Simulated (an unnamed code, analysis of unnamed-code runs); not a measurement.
**Preparing Li2O (Fm-3m) as a host crystal**

Aim: the runs on the perfect crystal Li2O (Fm-3m) that a defect calculation needs first.

Calculated with the unnamed code; plane-wave PAW DFT, PBEsol; relaxation of the host's cell and atoms, in the first sound run; inputs show where later runs differ.

## Step 1: The starting structure

The structure is cubic, space group Fm-3m (No. 225). The conventional cell has a = 4.580 Å, b = 4.580 Å, c = 4.580 Å, α = 90.00°, β = 90.00°, γ = 90.00°. Li has 4 O at 1.98 Å nearest. O has 8 Li at 1.98 Å nearest. Farther neighbours and most contacts between anions are not listed.

## Step 2: Host cell relaxation

Cell and atoms are relaxed together, until forces and stress fall under their thresholds.

Input file cell/input.yaml:

```yaml
crystal:
  lattice:
    - [0.0, 2.2899436, 2.2899436]
    - [2.2899436, 0.0, 2.2899436]
    - [2.2899436, 2.2899436, 0.0]
  atoms:
    - { symbol: Li, position: [0.75, 0.75, 0.75] }
    - { symbol: Li, position: [0.25, 0.25, 0.25] }
    - { symbol: O, position: [0.0, 0.0, 0.0] }
basis:
  ecutwfc: 420
  xc_grid: 2
hamiltonian:
  xc: pbesol
kpoints:
  mp_grid: { grid: [10, 10, 10] }
scf:
  occupations: { method: fixed }
  max_iter: 100
relax:
  f_tol: 0.005
  max_steps: 60
  cell: {}
output:
  forces: true
  stress: true
checkpoint:
  write: "../cell.run"
  compress: false
  write_wavefunctions: false
  write_every: 100000
```

The run is started by

```sh
$ dft run input.yaml --threads 4 --pin off --max-ram 7536MiB --backend cpu --events-out ev --progress --plain --runs-dir out
```

Numbers of over 12 decimals in the logs are rounded to 6 here.

The log of the run:

```text
[... repeated set-up lines and file paths are left out, and long positions are rounded to six places ...]
Engine: dft, aarch64-unknown-linux-gnu
Pseudopotentials: kind: paw
Pseudopotential: Li, paw, valence charge 3, recommended cutoff 420 eV (normal), Li.paw
Pseudopotential: O, paw, valence charge 6, recommended cutoff 420 eV (normal), O.paw
Functional definition: PBEsol
  exchange = pbesol_x
  correlation = pbesol_c
Crystal: 3 atoms, lattice volume = 24.016 Å³
Basis set: ecut = 420 eV, 459 PW (Γ), exchange–correlation on 48×48×48 points (8 copies of the dense FFT grid, shifted against one another)
Bands: 10, of which v1, the nominal top of the filled ones, is band 6 counted from 1 (5 counted from 0)
Symmetry: 48 space group operations
Space group: Fm-3m (ITA 225), of the structure as read, at distance tolerance 2.9e-5 Å
k-points: 47 of 1000
Non-local potential: Li, projectors of the file, l = 0: 3, l = 1: 2, l = 2: 1
Non-local potential: O, projectors of the file, l = 0: 2, l = 1: 2, l = 2: 1
PAW form: soft (Blöchl's): semilocal exchange-correlation on the pseudo side does not see the compensation charge
PAW frozen core: O, regenerated for the run's functional, and the local potential with it (the file was generated under x = pbe(κ = 0.804, μ = 0.219515), c = pbe(β = 0.066725))
PAW one-centre angular grid: Li, 110 points (default); XC on 64 Gauss nodes
PAW one-centre angular grid: O, 110 points (default); XC on 64 Gauss nodes
Initial density: superposition of atomic densities (neutral atoms: chi_scale 0, normalization atom), corrected by the library's trained network
Initial wavefunctions: pseudopotential atomic-orbital guess
Functional: x = pbesol(κ = 0.804, μ = 0.123457), c = pbesol(β = 0.046)
SCF iter   1: F=—  HF=-969.891809 eV  |F-HF|=—  |Δ(HF+E_count)|=         —  Δρ=1.32e-2  dr2=3.54e-2  ethr=1.77e-3  ⟨swp⟩=3.8  Hψ=2414  notcnv=0  defer=65
preconditioner: auto → none  [insulator: Δε(μ)=4.692 eV  Ē_g=15.907 eV  n_scr=8 (ndim 8)  ℏωp=21.4 eV  f_vac=0.000  ε∞_Penn≈2.8]
SCF iter   2: F=—  HF=-969.884143 eV  |F-HF|=—  |Δ(HF+E_count)|=   7.67e-3  Δρ=8.17e-3  dr2=1.17e-2  ethr=2.95e-4  ⟨swp⟩=2.3  Hψ=1102  notcnv=0  defer=85
SCF iter   3: F=—  HF=-969.880795 eV  |F-HF|=—  |Δ(HF+E_count)|=   3.35e-3  Δρ=1.04e-3  dr2=1.45e-4  ethr=9.73e-5  ⟨swp⟩=2.3  Hψ=706  notcnv=0  defer=75
SCF iter   4: F=—  HF=-969.880649 eV  |F-HF|=—  |Δ(HF+E_count)|=   1.47e-4  Δρ=1.67e-4  dr2=2.57e-6  ethr=1.21e-6  ⟨swp⟩=2.0  Hψ=837  notcnv=0  defer=62
SCF iter   5: F=—  HF=-969.880637 eV  |F-HF|=—  |Δ(HF+E_count)|=   1.12e-5  Δρ=2.17e-5  dr2=1.24e-7  ethr=2.14e-8  ⟨swp⟩=2.1  Hψ=645  notcnv=0
SCF iter   6: F=-969.880637 eV  HF=-969.880637 eV  |F-HF|=6.09e-10  |Δ(HF+E_count)|=   1.55e-8  Δρ=2.80e-6  dr2=1.94e-9  ethr=8.33e-10  ⟨swp⟩=3.0  Hψ=1224  notcnv=0
SCF 1 converged in 6 iterations: F = -969.880637 eV  dr2 = 1.94e-9
  greatest PAW one-centre occupation: 1.000 electrons in one spin orbital (limit 2), on the Li atom at site 1 (counted from 0), in its partial waves of l = 0
relax step   1: F+E_penalty+E_count = -969.88063736 eV  Δ(F+E_penalty+E_count) = +0.000e0 eV  max|allowed force component| = 2.467e-17 eV/Å  Δτ_max = 0.0000 Å  P = -0.005 GPa  Ω = 24.016 Å³  (6 SCF iters, dr2 threshold 1.00e-7 eV, accepted)
Initial density: handed on by an earlier stage of this run
Initial wavefunctions: pseudopotential atomic-orbital guess (no wavefunctions were taken with the density)
iter 1 solved again at ethr=3.37e-7 eV; its pass at ethr=3.10e-3 eV (dr2=4.04e-5 eV) is discarded
SCF iter   1: F=—  HF=-969.880646 eV  |F-HF|=—  |Δ(HF+E_count)|=         —  Δρ=4.66e-6  dr2=4.25e-9  ethr=3.37e-7  ⟨swp⟩=2.0  Hψ=3306  notcnv=0  defer=66
eigensolver tolerance schedule: the retry pair's looser diagonalisation over-reported the residual by 9503.01 of it (diagonalisation noise at an unbounded share of the residual, at the tolerance the schedule requests for it); [...]
SCF iter   2: F=—  HF=-969.880637 eV  |F-HF|=—  |Δ(HF+E_count)|=   8.72e-6  Δρ=4.94e-6  dr2=3.72e-9  ethr=3.55e-11  ⟨swp⟩=2.0  Hψ=752  notcnv=0
SCF iter   3: F=—  HF=-969.880637 eV  |F-HF|=—  |Δ(HF+E_count)|=  8.94e-10  Δρ=1.46e-6  dr2=1.75e-10  ethr=3.10e-11  ⟨swp⟩=2.1  Hψ=611  notcnv=0
SCF iter   4: F=-969.880637 eV  HF=-969.880637 eV  |F-HF|=1.01e-11  |Δ(HF+E_count)|=  1.65e-10  Δρ=3.39e-7  dr2=2.32e-11  ethr=1.00e-12  ⟨swp⟩=3.0  Hψ=1851  notcnv=0
SCF 2 converged in 4 iterations: F = -969.880637 eV  dr2 = 2.32e-11
relax step   2: F+E_penalty+E_count = -969.88063736 eV  Δ(F+E_penalty+E_count) = -8.661e-10 eV  max|allowed force component| = 1.850e-17 eV/Å  Δτ_max = 0.0000 Å  P = -0.006 GPa  Ω = 24.016 Å³  stress off target by 5.70e-3 GPa  SCF on the basis re-selected at this cell (its energy is not comparable with the rows above)  (4 SCF iters)
basis re-selected at this cell: Δ(F+E_penalty+E_count) = -8.661e-10 eV, ΔP = -0.000 GPa vs the last step (what re-selecting the basis moved, of the pressure what is left beyond the Pulay correction that the steps carried, after the strain that the cell walked [...]
SCF converged after 4 iterations
Free energy (F): -969.880637 eV
Harris-Foulkes:  -969.880637 eV  (|F-HF|=1.01e-11)
Internal energy: -969.880637 eV  (E = F + TS)
E sigma→0 (E₀):  -969.880637 eV
Fermi energy:    2.991382 eV
--- Per-component energies (eV) ---
  E_band       = -170.169201
  E_kinetic    = 222.376015
  E_local      = -560.075336  (includes V_loc(G=0)·N_el)
  E_nonlocal   = -17.581242
  E_hartree    = 184.074787
  E_xc         = -96.250669
  E_vxc        = -123.940281  (∫ρ·V_xc dr)
  E_paw        = -191.643849  (= ΣΔE_a)
  E_vpaw       = -59.100592  (= ΣTr[D̂ρ^β])
  E_aug_tail   = 0.002575  (compensation charges beyond the density's cutoff)
  E_ewald      = -510.818206
  E_core_change = 0.035288  (= ΣΔE_core)
  E_smearing   = -0.000000  (= −TS)
  E_closure    = 0.000000  (closes the sum)
  Σ components = -969.880637   (vs F -969.880637, Δ=0.00e0)
--- Forces (eV/Å), atoms counted from 1 ---
  atom   1  Li    -0.00000000    -0.00000000     0.00000000
  atom   2  Li    -0.00000000     0.00000000     0.00000000
  atom   3  O     -0.00000000    -0.00000000    -0.00000000
  max |Σ_I F_I| component: 5.55e-17 eV/Å
--- Stress (GPa, compression-positive) ---
       -0.005697       0.000000       0.000000
        0.000000      -0.005697       0.000000
       -0.000000      -0.000000      -0.005697
  P = ⅓ Tr σ = -0.0057 GPa (-0.057 kbar)
--- Relaxed structure (1 steps of the walk, 1 accepted, 1 SCFs on fresh bases) ---
  F+E_penalty+E_count = -969.88063736 eV   max|allowed force component| = 1.850e-17 eV/Å   (the final SCF, on the basis selected at the relaxed cell)
  cell:  # Å, volume = 24.0162 Å³
    - [0.0, 2.2899436, 2.2899436]
    - [2.2899436, 0.0, 2.2899436]
    - [2.2899436, 2.2899436, 0.0]
  atoms:
    - { symbol: Li, position: [0.75, 0.75, 0.75] }
    - { symbol: Li, position: [0.25, 0.25, 0.25] }
    - { symbol: O, position: [0.0, 0.0, 0.0] }
```

The job ended after 0.62 s (4 threads of Arm Neoverse V1, shared host; peak memory 0.29 GiB).

Little changed from the start: no atom moved by 0.005 Å and no cell edge by 0.1 %.

This step gave:

| Property | Result |
| --- | --- |
| pressure | -0.005697 GPa |

## Step 3: Primitive cell on a dense mesh

A dense mesh gives the host's converged energy, against which the supercell's sampling is tested.

This step: plane-wave PAW DFT, PBEsol; single point of the host's primitive cell on a dense mesh (unnamed code).

Input file dense/input.yaml:

```yaml
crystal:
  lattice:
    - [0.0, 2.2899436, 2.2899436]
    - [2.2899436, 0.0, 2.2899436]
    - [2.2899436, 2.2899436, 0.0]
  atoms:
    - { symbol: Li, position: [0.75, 0.75, 0.75] }
    - { symbol: Li, position: [0.25, 0.25, 0.25] }
    - { symbol: O, position: [0.0, 0.0, 0.0] }
basis:
  ecutwfc: 420
  xc_grid: 2
hamiltonian:
  xc: pbesol
kpoints:
  mp_grid: { grid: [10, 10, 10] }
scf:
  occupations: { method: fermi_dirac, width: 0.01 }
  max_iter: 80
```

The log of the run:

```text
[...]
Crystal: 3 atoms, lattice volume = 24.016 Å³
Basis set: ecut = 420 eV, 459 PW (Γ), exchange–correlation on 48×48×48 points (8 copies of the dense FFT grid, shifted against one another)
Bands: 10, of which v1, the nominal top of the filled ones, is band 6 counted from 1 (5 counted from 0)
Symmetry: 48 space group operations
[...]
k-points: 47 of 1000
[...]
SCF iter   1: F=—  HF=-969.891729 eV  |F-HF|=—  |Δ(HF+E_count)|=         —  Δρ=1.31e-2  dr2=3.52e-2  ethr=1.77e-3  ⟨swp⟩=5.6  Hψ=2679  notcnv=0
[...]
SCF iter   6: F=-969.880637 eV  HF=-969.880637 eV  |F-HF|=7.73e-11  |Δ(HF+E_count)|=   2.78e-9  Δρ=9.24e-7  dr2=1.32e-10  ethr=1.59e-11  ⟨swp⟩=1.0  Hψ=1341  notcnv=0
SCF 1 converged in 6 iterations: F = -969.880637 eV  dr2 = 1.32e-10
[...]
SCF converged after 6 iterations
Free energy (F): -969.880637 eV
[...]
Internal energy: -969.880637 eV  (E = F + TS)
E sigma→0 (E₀):  -969.880637 eV
Fermi energy:    5.431078 eV
[...]
```

Run time: 0.35 s. Hardware: 4 threads; peak memory 0.26 GiB.

Reading the cycles: dr2 is the Hartree energy of the density residual (eV), the measure of convergence; HF is the Harris–Foulkes estimate of the energy, which meets the free energy F at convergence.

## Step 4: Self-consistent run

This step: plane-wave PAW DFT, PBEsol; single point of the defect-free supercell, a test of its k-points (unnamed code).

System of this step: Li2O (Fm-3m). The cell holds 96 atoms: 64 Li and 32 O. Its edges and angles: a = 9.160 Å, b = 9.160 Å, c = 9.160 Å, α = 90.0°, β = 90.0°, γ = 90.0°.

Input file pristine.sampling/input.yaml:

```yaml
crystal:
  lattice:
    - [9.1597744, 0.0, 0.0]
    - [0.0, 9.1597744, 0.0]
    - [0.0, 0.0, 9.1597744]
  atoms:
    - { symbol: Li, position: [0.125, 0.125, 0.375] }
    - { symbol: Li, position: [0.125, 0.375, 0.125] }
    - { symbol: Li, position: [0.375, 0.125, 0.125] }
    - { symbol: Li, position: [0.375, 0.375, 0.375] }
    - { symbol: Li, position: [0.125, 0.125, 0.125] }
    - { symbol: Li, position: [0.125, 0.375, 0.375] }
    - { symbol: Li, position: [0.375, 0.125, 0.375] }
    - { symbol: Li, position: [0.375, 0.375, 0.125] }
    - { symbol: O, position: [0.0, 0.0, 0.0] }
    - { symbol: O, position: [0.0, 0.25, 0.25] }
    - { symbol: O, position: [0.25, 0.0, 0.25] }
    - { symbol: O, position: [0.25, 0.25, 0.0] }
    - { symbol: Li, position: [0.125, 0.125, 0.875] }
    - { symbol: Li, position: [0.125, 0.375, 0.625] }
    - { symbol: Li, position: [0.375, 0.125, 0.625] }
    - { symbol: Li, position: [0.375, 0.375, 0.875] }
    - { symbol: Li, position: [0.125, 0.125, 0.625] }
    - { symbol: Li, position: [0.125, 0.375, 0.875] }
    - { symbol: Li, position: [0.375, 0.125, 0.875] }
    - { symbol: Li, position: [0.375, 0.375, 0.625] }
    - { symbol: O, position: [0.0, 0.0, 0.5] }
    - { symbol: O, position: [0.0, 0.25, 0.75] }
    - { symbol: O, position: [0.25, 0.0, 0.75] }
    - { symbol: O, position: [0.25, 0.25, 0.5] }
    - { symbol: Li, position: [0.125, 0.625, 0.375] }
    - { symbol: Li, position: [0.125, 0.875, 0.125] }
    - { symbol: Li, position: [0.375, 0.625, 0.125] }
    - { symbol: Li, position: [0.375, 0.875, 0.375] }
    - { symbol: Li, position: [0.125, 0.625, 0.125] }
    - { symbol: Li, position: [0.125, 0.875, 0.375] }
[... 60 atom lines left out ...]
    - { symbol: Li, position: [0.875, 0.625, 0.875] }
    - { symbol: Li, position: [0.875, 0.875, 0.625] }
    - { symbol: O, position: [0.5, 0.5, 0.5] }
    - { symbol: O, position: [0.5, 0.75, 0.75] }
    - { symbol: O, position: [0.75, 0.5, 0.75] }
    - { symbol: O, position: [0.75, 0.75, 0.5] }
basis:
  ecutwfc: 420
  xc_grid: 2
hamiltonian:
  xc: pbesol
kpoints:
  mp_grid: { grid: [1, 1, 1] }
scf:
  occupations: { method: fermi_dirac, width: 0.01 }
  max_iter: 80
```

The log of the run:

```text
[...]
Crystal: 96 atoms, lattice volume = 768.519 Å³
Basis set: ecut = 420 eV, 15155 PW (Γ), exchange–correlation on 128×128×128 points (8 copies of the dense FFT grid, shifted against one another)
Bands: 288, of which v1, the nominal top of the filled ones, is band 192 counted from 1 (191 counted from 0)
Symmetry: 1536 space group operations
[...]
k-points: 1
[...]
SCF iter   1: F=—  HF=-31036.299183 eV  |F-HF|=—  |Δ(HF+E_count)|=         —  Δρ=1.33e-2  dr2=1.15e0  ethr=1.77e-3  ⟨swp⟩=5.0  Hψ=1160  notcnv=0  defer=29
[...]
SCF iter   3: F=—  HF=-31035.965902 eV  |F-HF|=—  |Δ(HF+E_count)|=   3.08e-2  Δρ=7.84e-4  dr2=3.11e-3  ethr=3.05e-5  ⟨swp⟩=2.0  Hψ=327  notcnv=0  defer=26
automatic band count: iteration 3 solves 222 bands in place of 288: the levels show a gap, and the empty bands left out lie too high to hold charge; the band table lists the bands solved (type scf.n_extra_bands for more)
SCF iter   4: F=—  HF=-31035.965716 eV  |F-HF|=—  |Δ(HF+E_count)|=   1.86e-4  Δρ=9.35e-5  dr2=8.73e-5  ethr=8.10e-7  ⟨swp⟩=1.0  Hψ=196  notcnv=0  defer=26
[...]
SCF iter   6: F=-31035.965661 eV  HF=-31035.965661 eV  |F-HF|=7.52e-9  |Δ(HF+E_count)|=   1.86e-6  Δρ=4.21e-6  dr2=6.07e-8  ethr=2.00e-10  ⟨swp⟩=3.0  Hψ=420  notcnv=0
SCF 1 converged in 6 iterations: F = -31035.965661 eV  dr2 = 6.07e-8
[...]
SCF converged after 6 iterations
Free energy (F): -31035.965661 eV
[...]
Internal energy: -31035.965661 eV  (E = F + TS)
E sigma→0 (E₀):  -31035.965661 eV
Fermi energy:    5.437062 eV
[...]
```

Run time: 3.2 s. Hardware: 4 threads; peak memory 0.91 GiB.

This step gave:

* energy over dense mesh: 0.002237 eV/atom

## Step 5: Defect free supercell relaxed from its symmetric sites

This cell, the one that will hold the defects, is built from the relaxed host. Symmetry fixes every atom, so this run gives the energy of the symmetric cell at the supercell's k-points, the reference for the test of stability.

This step: plane-wave PAW DFT, PBEsol; relaxation of the defect-free supercell from its symmetric sites (unnamed code).

pristine.symmetric/input.yaml, as its differences from pristine.sampling/input.yaml of step 4:

```diff
@@ -53 +53,12 @@
   max_iter: 80
+output:
+  forces: true
+relax:
+  f_tol: 0.01
+  max_steps: 60
+  escape_saddle: false
+checkpoint:
+  write: "../pristine.symmetric.run"
+  compress: false
+  write_wavefunctions: false
+  write_every: 100000
```

The log of the run:

```text
[...]
Crystal: 96 atoms, lattice volume = 768.519 Å³
Basis set: ecut = 420 eV, 15155 PW (Γ), exchange–correlation on 128×128×128 points (8 copies of the dense FFT grid, shifted against one another)
Bands: 288, of which v1, the nominal top of the filled ones, is band 192 counted from 1 (191 counted from 0)
Symmetry: 1536 space group operations
[...]
k-points: 1
[...]
SCF iter   1: F=—  HF=-31036.299196 eV  |F-HF|=—  |Δ(HF+E_count)|=         —  Δρ=1.33e-2  dr2=1.15e0  ethr=1.77e-3  ⟨swp⟩=5.0  Hψ=1160  notcnv=0  defer=28
[...]
SCF iter   6: F=-31035.965661 eV  HF=-31035.965661 eV  |F-HF|=9.66e-9  |Δ(HF+E_count)|=   1.61e-6  Δρ=4.11e-6  dr2=6.09e-8  ethr=2.60e-11  ⟨swp⟩=4.0  Hψ=772  notcnv=0
SCF 1 converged in 6 iterations: F = -31035.965661 eV  dr2 = 6.09e-8
[...]
relax step   1: F+E_penalty+E_count = -31035.96566077 eV  Δ(F+E_penalty+E_count) = +0.000e0 eV  max|allowed force component| = 1.146e-24 eV/Å  Δτ_max = 0.0000 Å  (6 SCF iters, accepted)
SCF converged after 6 iterations
Free energy (F): -31035.965661 eV
[...]
Internal energy: -31035.965661 eV  (E = F + TS)
E sigma→0 (E₀):  -31035.965661 eV
Fermi energy:    5.437066 eV
[...]
--- Relaxed structure (1 steps of the walk, 1 accepted, 0 SCFs on fresh bases) ---
  F+E_penalty+E_count = -31035.96566077 eV   max|allowed force component| = 1.146e-24 eV/Å
  atoms:
    - { symbol: Li, position: [0.125, 0.125, 0.375] }
    - { symbol: Li, position: [0.125, 0.375, 0.125] }
    - { symbol: Li, position: [0.375, 0.125, 0.125] }
    - { symbol: Li, position: [0.375, 0.375, 0.375] }
    - { symbol: Li, position: [0.125, 0.125, 0.125] }
    - { symbol: Li, position: [0.125, 0.375, 0.375] }
    - { symbol: Li, position: [0.375, 0.125, 0.375] }
    - { symbol: Li, position: [0.375, 0.375, 0.125] }
    - { symbol: O, position: [0.0, 0.0, 0.0] }
    - { symbol: O, position: [0.0, 0.25, 0.25] }
    - { symbol: O, position: [0.25, 0.0, 0.25] }
    - { symbol: O, position: [0.25, 0.25, 0.0] }
    - { symbol: Li, position: [0.125, 0.125, 0.875000] }
    - { symbol: Li, position: [0.125, 0.375, 0.625] }
    - { symbol: Li, position: [0.375, 0.125, 0.625] }
    - { symbol: Li, position: [0.375, 0.375, 0.875000] }
    - { symbol: Li, position: [0.125, 0.125, 0.625] }
    - { symbol: Li, position: [0.125, 0.375, 0.875000] }
    - { symbol: Li, position: [0.375, 0.125, 0.875000] }
    - { symbol: Li, position: [0.375, 0.375, 0.625] }
    - { symbol: O, position: [0.0, 0.0, 0.5] }
    - { symbol: O, position: [0.0, 0.25, 0.75] }
    - { symbol: O, position: [0.25, 0.0, 0.75] }
    - { symbol: O, position: [0.25, 0.25, 0.5] }
    - { symbol: Li, position: [0.125, 0.625, 0.375] }
    - { symbol: Li, position: [0.125, 0.875000, 0.125] }
    - { symbol: Li, position: [0.375, 0.625, 0.125] }
    - { symbol: Li, position: [0.375, 0.875000, 0.375] }
    - { symbol: Li, position: [0.125, 0.625, 0.125] }
    - { symbol: Li, position: [0.125, 0.875000, 0.375] }
    - { symbol: Li, position: [0.375, 0.625, 0.375] }
    - { symbol: Li, position: [0.375, 0.875000, 0.125] }
    - { symbol: O, position: [0.0, 0.5, 0.0] }
    - { symbol: O, position: [0.0, 0.75, 0.25] }
    - { symbol: O, position: [0.25, 0.5, 0.25] }
    - { symbol: O, position: [0.25, 0.75, 0.0] }
    - { symbol: Li, position: [0.125, 0.625, 0.875000] }
    - { symbol: Li, position: [0.125, 0.875000, 0.625] }
    - { symbol: Li, position: [0.375, 0.625, 0.625] }
    - { symbol: Li, position: [0.375, 0.875000, 0.875000] }
    - { symbol: Li, position: [0.125, 0.625, 0.625] }
    - { symbol: Li, position: [0.125, 0.875000, 0.875000] }
    - { symbol: Li, position: [0.375, 0.625, 0.875000] }
    - { symbol: Li, position: [0.375, 0.875000, 0.625] }
    - { symbol: O, position: [0.0, 0.5, 0.5] }
    - { symbol: O, position: [0.0, 0.75, 0.75] }
    - { symbol: O, position: [0.25, 0.5, 0.75] }
    - { symbol: O, position: [0.25, 0.75, 0.5] }
    - { symbol: Li, position: [0.625, 0.125, 0.375] }
    - { symbol: Li, position: [0.625, 0.375, 0.125] }
    - { symbol: Li, position: [0.875000, 0.125, 0.125] }
    - { symbol: Li, position: [0.875000, 0.375, 0.375] }
    - { symbol: Li, position: [0.625, 0.125, 0.125] }
    - { symbol: Li, position: [0.625, 0.375, 0.375] }
    - { symbol: Li, position: [0.875000, 0.125, 0.375] }
    - { symbol: Li, position: [0.875000, 0.375, 0.125] }
    - { symbol: O, position: [0.5, 0.0, 0.0] }
    - { symbol: O, position: [0.5, 0.25, 0.25] }
    - { symbol: O, position: [0.75, 0.0, 0.25] }
    - { symbol: O, position: [0.75, 0.25, 0.0] }
[...]
- { symbol: O, position: [0.5, 0.0, 0.5] }
    - { symbol: O, position: [0.5, 0.25, 0.75] }
    - { symbol: O, position: [0.75, 0.0, 0.75] }
    - { symbol: O, position: [0.75, 0.25, 0.5] }
[...]
- { symbol: Li, position: [0.625, 0.625, 0.125] }
    - { symbol: Li, position: [0.625, 0.875000, 0.375] }
    - { symbol: Li, position: [0.875000, 0.625, 0.375] }
    - { symbol: Li, position: [0.875000, 0.875000, 0.125] }
    - { symbol: O, position: [0.5, 0.5, 0.0] }
    - { symbol: O, position: [0.5, 0.75, 0.25] }
    - { symbol: O, position: [0.75, 0.5, 0.25] }
    - { symbol: O, position: [0.75, 0.75, 0.0] }
    - { symbol: Li, position: [0.625, 0.625, 0.875000] }
    - { symbol: Li, position: [0.625, 0.875000, 0.625] }
    - { symbol: Li, position: [0.875000, 0.625, 0.625] }
    - { symbol: Li, position: [0.875000, 0.875000, 0.875000] }
    - { symbol: Li, position: [0.625, 0.625, 0.625] }
    - { symbol: Li, position: [0.625, 0.875000, 0.875000] }
    - { symbol: Li, position: [0.875000, 0.625, 0.875000] }
    - { symbol: Li, position: [0.875000, 0.875000, 0.625] }
    - { symbol: O, position: [0.5, 0.5, 0.5] }
    - { symbol: O, position: [0.5, 0.75, 0.75] }
    - { symbol: O, position: [0.75, 0.5, 0.75] }
    - { symbol: O, position: [0.75, 0.75, 0.5] }
```

Wall time 3.8 s (4 threads); peak memory 0.93 GiB.

The forces vanish from the start, and no atom moves.

(Part 1 of 2 ends here.)

[Logs are printed without paths, hosts, clocks, repeated set-up lines and the standing remarks that a program may print on its own settings, such as how far it seeks lower states.]

[Hosts, paths, dates, database ids (printed as entryN), source tags and the programs' standing remarks are cut or masked in the printed files.]

[Runs of the host that timed out are not shown.]

[For some hosts the program warned that the k-mesh of the response run may be too coarse for force constants and the static dielectric constant; such warnings are not always shown.]
